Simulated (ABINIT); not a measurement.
**Beyond one shot: GaAs (F-43m)**

Aim: iterate the self-energy on GaAs (F-43m) and follow the gap from cycle to cycle.

Method: PBE and many-body steps on it, plane waves, in ABINIT 10.8.3.

**Experimental background.**

- Gap 1.51 eV: band-edge emission energy from PL (direct gap at Gamma); photoluminescence, 633 nm excitation; 77 K; bulk crystal (MBE GaAs matrix around a thin InAs wetting layer on semi-insulating GaAs (100)) (“Photoluminescence of InAs/GaAs quantum dots under direct two-photon excitation”, 2020, pmc:7331710).

- Gap 1.418 ± 0.005 eV: direct gap E0 at Gamma from PR; modulated photoreflectance, low-field lineshape fit; 300 K; bulk crystal (semi-insulating GaAs(001) reference substrate) (“Evidence of valence band perturbations in GaAsN/GaAs(001): A combined variable-angle spectroscopic ellipsometry and modulated photoreflectance investigation”, 2008, arxiv:0805.2212).

- Gap 1.42 eV: fundamental direct gap E0 at Gamma, seen as sharp points in Psi and Delta; spectroscopic ellipsometry; 300 K; bulk crystal (semi-insulating GaAs (100) substrate) (“Ellipsometric study of the Electronic Structure of GaMnAs and LT-GaAs”, 2004, arxiv:cond-mat/0404304).

- Gap 1.412 ± 0.01 eV: direct gap E0 at Gamma from ellipsometry; variable-angle spectroscopic ellipsometry, parametric critical-point fit; 300 K; bulk crystal (semi-insulating GaAs(001) reference substrate with native oxide) (“Evidence of valence band perturbations in GaAsN/GaAs(001): A combined variable-angle spectroscopic ellipsometry and modulated photoreflectance investigation”, 2008, arxiv:0805.2212).

Report form: the programs' logs are mostly left out.

**1. The structure**

The structure is cubic, space group F-43m (No. 216). The conventional cell has a = 5.654 Å, b = 5.654 Å, c = 5.654 Å, α = 90.00°, β = 90.00°, γ = 90.00°. Ga has 4 As at 2.45 Å nearest. As has 4 Ga at 2.45 Å nearest. Farther neighbours are not listed.

The cell and positions come from the Crystallography Open Database and are kept as given unless a step says otherwise.

**2. Empty states on the mesh, 4×4×4 mesh, 83 bands**

This step: ABINIT 10.8.3; DFT, PBE, plane waves, norm-conserving pseudopotentials.

The sums over transitions need many empty states on a uniform mesh; this step solves for them.

Input file run.abi:

```
acell 3*1.0 Angstrom
rprim 
  0.000000000000 2.826850000000 2.826850000000
  2.826850000000 0.000000000000 2.826850000000
  2.826850000000 2.826850000000 0.000000000000
ntypat 2
znucl 31 33
natom 2
typat 1 2
xred 
  0.000000000000 0.000000000000 0.000000000000
  0.250000000000 0.250000000000 0.250000000000
pp_dirpath "pseudos"
pseudos "Ga.upf, As.upf"
ecut 45
ngkpt 4 4 4
nshiftk 1
shiftk 0 0 0
kptopt 1
chksymbreak 0
iscf -2
irdden 1
istwfk *1
nband 83
nbdbuf 6
tolwfr 1e-09
nstep 60
prtvol 0
indata_prefix "in"
outdata_prefix "out"
tmpdata_prefix "tmp"
```

Command:

```sh
$ OMP_NUM_THREADS=1 mpirun -n 4 abinit run.abi > log
```

Run time: 19 s. Hardware: 4 MPI ranks of Arm Neoverse V1, shared host; peak memory 0.32 GiB; 78 s of CPU time.

Numbers from this step:

- gap: 0.5078 eV
- k of the valence top: 0, 0, 0
- k of the conduction bottom: 0, 0, 0
- least direct gap: 0.5078 eV
- k points computed: 8
- lowest point of the top converged band, above the valence top: 54.6171 eV

On this mesh the gap is 0.508 eV.

The density comes from a self-consistent run that is not shown.

**3. Screening, 4×4×4 mesh, 77 bands, screening to 130.6 eV**

The RPA dielectric matrix is built and inverted for each q.

This step: RPA screening on PBE, plane waves, norm-conserving pseudopotentials.

Edit run.abi of step 2 so:

```diff
@@ -20,10 +20,11 @@
 chksymbreak 0
-iscf -2
-irdden 1
 istwfk *1
-nband 83
-nbdbuf 6
-tolwfr 1e-09
-nstep 60
-prtvol 0
+occopt 1
+irdwfk 1
+optdriver 3
+nband 77
+ecuteps 4.8
+inclvkb 2
+awtr 1
+symchi 1
 indata_prefix "in"
```

Wall time 31 s (4 MPI ranks); peak memory 1 GiB.

Numbers from this step:

* ε∞ with local fields, on this mesh, along the program's q direction: 140.2
* the same without local fields: 149.5
* plasma frequency: 36.65 eV
* plane waves in the screening matrix: 169

Local fields lower ε∞ by 6 %. The value itself is an artefact of the mesh, where one narrow direct gap carries too much weight.

**4. G0W0**

The self-energy is evaluated for the states that the input lists, and the levels follow from it, in one-shot runs by the linearised quasiparticle equation.

This step: G0W0 on PBE, plane waves, norm-conserving pseudopotentials.

Edit run.abi of step 3 so:

```diff
@@ -23,8 +23,15 @@
 irdwfk 1
-optdriver 3
+optdriver 4
 nband 77
+gwcalctyp 0
+ecutsigx 45
+symsigma 1
+nkptgw 1
+kptgw 
+  0.0000000000 0.0000000000 0.0000000000
+bdgw 
+  20 26
 ecuteps 4.8
-inclvkb 2
-awtr 1
-symchi 1
+irdscr 1
+ppmodel 1
 indata_prefix "in"
```

Elapsed: 5.5 s, on 4 MPI ranks; peak memory 0.72 GiB.

This step gave:

```
G0W0 gap on the points computed              : 1.161 eV
starting gap on the mesh                     : 0.5078 eV
k of the valence top                         : 0, 0, 0
k of the conduction bottom                   : 0, 0, 0
Z at the valence top                         : 0.798
Z at the conduction bottom                   : 0.802
least direct G0W0 gap on the computed points : 1.161 eV
```

The gap on the mesh goes from 0.51 eV to 1.16 eV, a correction of +0.65 eV.

**5. evGW0, cycle 1**

This step: evGW0 on PBE, plane waves, norm-conserving pseudopotentials.

Edit run.abi of step 4 so:

```diff
@@ -25,9 +25,23 @@
 nband 77
-gwcalctyp 0
+gwcalctyp 10
 ecutsigx 45
 symsigma 1
-nkptgw 1
+nkptgw 8
 kptgw 
   0.0000000000 0.0000000000 0.0000000000
+  0.2500000000 0.0000000000 0.0000000000
+  0.5000000000 0.0000000000 0.0000000000
+  0.2500000000 0.2500000000 0.0000000000
+  0.5000000000 0.2500000000 0.0000000000
+  -0.2500000000 0.2500000000 0.0000000000
+  0.5000000000 0.5000000000 0.0000000000
+  -0.2500000000 0.5000000000 0.2500000000
 bdgw 
+  20 26
+  20 26
+  20 26
+  20 26
+  20 26
+  20 26
+  20 26
   20 26
```

Wall time 46 s (4 MPI ranks); peak memory 1.1 GiB.

Numbers from this step:

| Quantity | Value |
| --- | --- |
| quasiparticle gap on the mesh | 1.324 eV |
| gap of the density functional on the mesh | 0.5078 eV |
| k of the valence top | 0, 0, 0 |
| k of the conduction bottom | 0, 0, 0 |
| Z at the valence top | 0.798 |
| Z at the conduction bottom | 0.802 |
| least direct quasiparticle gap on the computed points | 1.324 eV |

Against G0W0 in ABINIT (4×4×4 mesh, 77 bands, screening to 130.6 eV, Godby-Needs plasmon pole), the gap moves by +0.163 eV. This first cycle still uses the starting levels; it takes the full correction, at all points of the mesh, and its linearised value is 1.161 eV.

**6. evGW0, cycle 2**

The corrected levels of the last cycle go back in.

Edit run.abi of step 5 so:

```diff
@@ -50,2 +50,3 @@
 ppmodel 1
+irdqps 1
 indata_prefix "in"
```

Wall time 47 s (4 MPI ranks); peak memory 1.1 GiB.

This step gave:

| Quantity | Value |
| --- | --- |
| quasiparticle gap on the mesh | 1.220 eV |
| gap of the density functional on the mesh | 0.5078 eV |
| k of the valence top | 0, 0, 0 |
| k of the conduction bottom | 0, 0, 0 |
| least direct quasiparticle gap on the computed points | 1.220 eV |

Against the cycle before, the gap moves by −0.104 eV.

**7. evGW0, cycle 3**

run.abi is that of step 6.

It took 47 s on 4 MPI ranks; peak memory 1.1 GiB.

This step gave:

```
quasiparticle gap on the mesh                         : 1.234 eV
gap of the density functional on the mesh             : 0.5078 eV
k of the valence top                                  : 0, 0, 0
k of the conduction bottom                            : 0, 0, 0
least direct quasiparticle gap on the computed points : 1.234 eV
```

Against the cycle before, the gap moves by +0.014 eV.

**8. evGW0, cycle 4**

run.abi is that of step 7.

It took 46 s on 4 MPI ranks; peak memory 1.1 GiB; 3.1 min of CPU time.

Numbers from this step:

* quasiparticle gap on the mesh: 1.232 eV
* gap of the density functional on the mesh: 0.5078 eV
* k of the valence top: 0, 0, 0
* k of the conduction bottom: 0, 0, 0
* least direct quasiparticle gap on the computed points: 1.232 eV

Against the cycle before, the gap moves by −0.002 eV.

**9. Screening, 4×4×4 mesh, 77 bands, screening to 130.6 eV**

This step: RPA screening on PBE, plane waves, norm-conserving pseudopotentials.

Input file run.abi:

```
acell 3*1.0 Angstrom
rprim 
  0.000000000000 2.826850000000 2.826850000000
  2.826850000000 0.000000000000 2.826850000000
  2.826850000000 2.826850000000 0.000000000000
ntypat 2
znucl 31 33
natom 2
typat 1 2
xred 
  0.000000000000 0.000000000000 0.000000000000
  0.250000000000 0.250000000000 0.250000000000
pp_dirpath "pseudos"
pseudos "Ga.upf, As.upf"
ecut 45
ngkpt 4 4 4
nshiftk 1
shiftk 0 0 0
kptopt 1
chksymbreak 0
istwfk *1
occopt 1
irdwfk 1
optdriver 3
nband 77
ecuteps 4.8
inclvkb 2
awtr 1
symchi 1
gwcalctyp 10
mbpt_sciss 0.644 eV
nqptdm 1
qptdm 
  0 0 0
indata_prefix "in"
outdata_prefix "out"
tmpdata_prefix "tmp"
```

Elapsed: 7.6 s, on 4 MPI ranks; peak memory 0.84 GiB.

This step gave:

```yaml
eps_infinity_with_local_fields_on_this_mesh_along_the_program_s_q_direction: 72.18
the_same_without_local_fields: 75.35
plasma_frequency: 36.65 eV
plane_waves_in_the_screening_matrix: 169
```

This screening uses the functional's bands under a rigid shift, the mean opening of the cycle before.

**10. Screening, 4×4×4 mesh, 77 bands, screening to 130.6 eV**

This step: RPA screening on PBE from quasiparticle energies, plane waves, norm-conserving pseudopotentials.

Edit run.abi of step 9 so:

```diff
@@ -29,7 +29,13 @@
 symchi 1
+irdqps 1
 gwcalctyp 10
-mbpt_sciss 0.644 eV
-nqptdm 1
+nqptdm 7
 qptdm 
-  0 0 0
+  0.2500000000 0.0000000000 0.0000000000
+  0.5000000000 0.0000000000 0.0000000000
+  0.2500000000 0.2500000000 0.0000000000
+  0.5000000000 0.2500000000 0.0000000000
+  -0.2500000000 0.2500000000 0.0000000000
+  0.5000000000 0.5000000000 0.0000000000
+  -0.2500000000 0.5000000000 0.2500000000
 indata_prefix "in"
```

Input file mrgscr.stdin:

```
2
merged
q0_SCR
out_SCR
1
```

Command:

```sh
$ OMP_NUM_THREADS=1 mpirun -n 4 abinit run.abi > log; mrgscr < mrgscr.stdin
```

Run time: 26 s. Hardware: 4 MPI ranks; peak memory 0.95 GiB; 1.8 min of CPU time.

This step gave:

| Property | Result |
| --- | --- |
| plasma frequency | 36.65 eV |
| plane waves in the screening matrix | 169 |

This screening reads the quasiparticle levels of the cycle before.

**11. evGW, cycle 1**

This step: evGW on PBE, plane waves, norm-conserving pseudopotentials.

Edit run.abi of step 10 so:

```diff
@@ -23,12 +23,10 @@
 irdwfk 1
-optdriver 3
+optdriver 4
 nband 77
-ecuteps 4.8
-inclvkb 2
-awtr 1
-symchi 1
-irdqps 1
 gwcalctyp 10
-nqptdm 7
-qptdm 
+ecutsigx 45
+symsigma 1
+nkptgw 8
+kptgw 
+  0.0000000000 0.0000000000 0.0000000000
   0.2500000000 0.0000000000 0.0000000000
@@ -40,2 +38,15 @@
   -0.2500000000 0.5000000000 0.2500000000
+bdgw 
+  20 26
+  20 26
+  20 26
+  20 26
+  20 26
+  20 26
+  20 26
+  20 26
+ecuteps 4.8
+irdscr 1
+ppmodel 1
+irdqps 1
 indata_prefix "in"
```

Command:

```sh
$ OMP_NUM_THREADS=1 mpirun -n 4 abinit run.abi > log
```

The job ended after 47 s (4 MPI ranks; peak memory 1.1 GiB; 3.1 min of CPU time).

Numbers from this step:

```
quasiparticle gap on the mesh                         : 1.293 eV
gap of the density functional on the mesh             : 0.5078 eV
k of the valence top                                  : 0, 0, 0
k of the conduction bottom                            : 0, 0, 0
least direct quasiparticle gap on the computed points : 1.293 eV
```

Against G0W0 in ABINIT (4×4×4 mesh, 77 bands, screening to 130.6 eV, Godby-Needs plasmon pole), the gap moves by +0.132 eV.

**12. Screening, 4×4×4 mesh, 77 bands, screening to 130.6 eV**

This step: RPA screening on PBE, plane waves, norm-conserving pseudopotentials.

Input file run.abi:

```
acell 3*1.0 Angstrom
rprim 
  0.000000000000 2.826850000000 2.826850000000
  2.826850000000 0.000000000000 2.826850000000
  2.826850000000 2.826850000000 0.000000000000
ntypat 2
znucl 31 33
natom 2
typat 1 2
xred 
  0.000000000000 0.000000000000 0.000000000000
  0.250000000000 0.250000000000 0.250000000000
pp_dirpath "pseudos"
pseudos "Ga.upf, As.upf"
ecut 45
ngkpt 4 4 4
nshiftk 1
shiftk 0 0 0
kptopt 1
chksymbreak 0
istwfk *1
occopt 1
irdwfk 1
optdriver 3
nband 77
ecuteps 4.8
inclvkb 2
awtr 1
symchi 1
gwcalctyp 10
mbpt_sciss 0.729 eV
nqptdm 1
qptdm 
  0 0 0
indata_prefix "in"
outdata_prefix "out"
tmpdata_prefix "tmp"
```

Run time: 7.7 s. Hardware: 4 MPI ranks; peak memory 0.84 GiB.

This step gave:

| Property | Result |
| --- | --- |
| ε∞ with local fields, on this mesh, along the program's q direction | 68.20 |
| the same without local fields | 71.11 |
| plasma frequency | 36.65 eV |
| plane waves in the screening matrix | 169 |

This screening uses the functional's bands under a rigid shift, the mean opening of the cycle before.

**13. Screening, 4×4×4 mesh, 77 bands, screening to 130.6 eV**

This step: RPA screening on PBE from quasiparticle energies, plane waves, norm-conserving pseudopotentials.

Edit run.abi of step 12 so:

```diff
@@ -29,7 +29,13 @@
 symchi 1
+irdqps 1
 gwcalctyp 10
-mbpt_sciss 0.729 eV
-nqptdm 1
+nqptdm 7
 qptdm 
-  0 0 0
+  0.2500000000 0.0000000000 0.0000000000
+  0.5000000000 0.0000000000 0.0000000000
+  0.2500000000 0.2500000000 0.0000000000
+  0.5000000000 0.2500000000 0.0000000000
+  -0.2500000000 0.2500000000 0.0000000000
+  0.5000000000 0.5000000000 0.0000000000
+  -0.2500000000 0.5000000000 0.2500000000
 indata_prefix "in"
```

mrgscr.stdin is that of step 10.

Command:

```sh
$ OMP_NUM_THREADS=1 mpirun -n 4 abinit run.abi > log; mrgscr < mrgscr.stdin
```

The job ended after 26 s (4 MPI ranks; peak memory 0.95 GiB; 1.8 min of CPU time).

This step gave:

- plasma frequency: 36.65 eV
- plane waves in the screening matrix: 169

This screening reads the quasiparticle levels of the cycle before.

**14. evGW, cycle 2**

This step: evGW on PBE, plane waves, norm-conserving pseudopotentials.

Edit run.abi of step 13 so:

```diff
@@ -23,12 +23,10 @@
 irdwfk 1
-optdriver 3
+optdriver 4
 nband 77
-ecuteps 4.8
-inclvkb 2
-awtr 1
-symchi 1
-irdqps 1
 gwcalctyp 10
-nqptdm 7
-qptdm 
+ecutsigx 45
+symsigma 1
+nkptgw 8
+kptgw 
+  0.0000000000 0.0000000000 0.0000000000
   0.2500000000 0.0000000000 0.0000000000
@@ -40,2 +38,15 @@
   -0.2500000000 0.5000000000 0.2500000000
+bdgw 
+  20 26
+  20 26
+  20 26
+  20 26
+  20 26
+  20 26
+  20 26
+  20 26
+ecuteps 4.8
+irdscr 1
+ppmodel 1
+irdqps 1
 indata_prefix "in"
```

Command:

```sh
$ OMP_NUM_THREADS=1 mpirun -n 4 abinit run.abi > log
```

Run time: 47 s. Hardware: 4 MPI ranks; peak memory 1.1 GiB.

This step gave:

```
quasiparticle gap on the mesh                         : 1.296 eV
gap of the density functional on the mesh             : 0.5078 eV
k of the valence top                                  : 0, 0, 0
k of the conduction bottom                            : 0, 0, 0
least direct quasiparticle gap on the computed points : 1.296 eV
```

Against the cycle before, the gap moves by +0.003 eV.

**15. Side by side**

Times are wall times on 4 MPI ranks of Arm Neoverse V1, shared host, good to a factor of about two. A run's time includes the screening step that it read.

| run | mesh | bands | screening cutoff (eV) | DFT gap (eV) | gap on the mesh (eV) | direct (eV) | ε∞ used | time |
| --- | --- | --- | --- | --- | --- | --- | --- | --- |
| G0W0 | 4×4×4 | 77 | 130.6 | 0.508 | 1.161 | 1.161 | 140.21 | 36 s |
| evGW0, cycle 1 | 4×4×4 | 77 | 130.6 | 0.508 | 1.324 | 1.324 | 140.21 | 77 s |
| evGW0, cycle 2 | 4×4×4 | 77 | 130.6 | 0.508 | 1.220 | 1.220 | 140.21 | 77 s |
| evGW0, cycle 3 | 4×4×4 | 77 | 130.6 | 0.508 | 1.234 | 1.234 | 140.21 | 78 s |
| evGW0, cycle 4 | 4×4×4 | 77 | 130.6 | 0.508 | 1.232 | 1.232 | 140.21 | 77 s |
| evGW, cycle 1 | 4×4×4 | 77 | 130.6 | 0.508 | 1.293 | 1.293 | 72.18 | 81 s |
| evGW, cycle 2 | 4×4×4 | 77 | 130.6 | 0.508 | 1.296 | 1.296 | 68.20 | 81 s |

**16. Outcome**

```
G0W0           : 1.161 eV
evGW0, cycle 1 : 1.324 eV
evGW0, cycle 2 : 1.220 eV
evGW0, cycle 3 : 1.234 eV
evGW0, cycle 4 : 1.232 eV
evGW, cycle 1  : 1.293 eV
evGW, cycle 2  : 1.296 eV
known limits   : not at the basis limit; mesh may overstate the screening; screening runs away on this mesh; no spin-orbit coupling; coarse k mesh
```

**Reading.** Only the bands that the input lists are updated; the others, empty or deep, keep the functional's energies or take a rigid shift. The evGW loop starts from the last levels of evGW0, so its cycles and time come on top of those. evGW0 ends at 1.23 eV, +0.07 eV from G0W0, after 4 cycles that took 3.1 min beside the first screening; the last moved the gap by 0.002 eV. evGW ends at 1.30 eV, +0.13 eV from G0W0, after 2 cycles that took 2.7 min beside the first screening; the last moved the gap by 0.003 eV. The first cycle of evGW0 takes the full correction, without the factor Z, so it overshoots the one-shot value. Against experiment, by evGW, cycle 2: the direct gap of 1.30 eV lies −0.21 eV from the measured 1.51 eV (exciton, 77 K, 2020); the direct gap of 1.30 eV lies −0.12 eV from the measured 1.418 ± 0.005 eV (direct, 300 K, 2008); the direct gap of 1.30 eV lies −0.12 eV from the measured 1.42 eV (direct, 300 K, 2004); the direct gap of 1.30 eV lies −0.12 eV from the measured 1.412 ± 0.01 eV (direct, 300 K, 2008). An exciton line or allowed optical edge lies below the quasiparticle gap by the binding energy; a forbidden edge can push the onset above it. These are gaps on the mesh, at modest bands and cutoff. The calculation has static nuclei and no excitons; a measured gap holds zero-point and thermal motion, which mostly lowers it. Bands and cutoff are finite, so the gap is not at the basis limit. The miss can reach some tenths of an eV and take either sign; the mesh is an error of its own. The 4×4×4 mesh is coarse for this cell, which bears on the long-range parts of exchange and screening. For the PBE start: The RPA ε∞ on this mesh reaches over 25; with a narrow direct gap a coarse mesh can overstate it, and the correction is then too small. For the PBE start: On this mesh the RPA ε∞ passes 90, more than nearly any semiconductor shows; a coarse mesh does this where one point with a narrow direct gap carries much weight. The screening is then too strong, and the G0W0 gap should not be taken as the material's. In the updated screening the q = 0 part is built from Kohn-Sham bands under a rigid shift, the other q from the quasiparticle levels. The many-body steps are scalar-relativistic: spin-orbit coupling is not in them.

[Paths, hosts, dates, memory and timing lines, banners, echoed tables and standing remarks are left out of the program output.]

[Logs are printed without paths, hosts, clocks, repeated set-up lines and the standing remarks that a program may print on its own settings, such as how far it seeks lower states.]

[Runs of the session that timed out or met a known fault of the program may be left out.]

[Hosts, paths, dates, database ids (printed as entryN), source tags and the programs' standing remarks are cut or masked in the printed files.]

[G0W0 gaps are taken among the corrected bands and points alone; a level outside them can change the order at an edge.]

[Where the unnamed code stands beside ABINIT at settings called matched, ABINIT's density can come from a denser mesh and the files from another edition; pairs whose starting gaps differed by over 0.03 eV were left out, so agreement reads better than it is.]
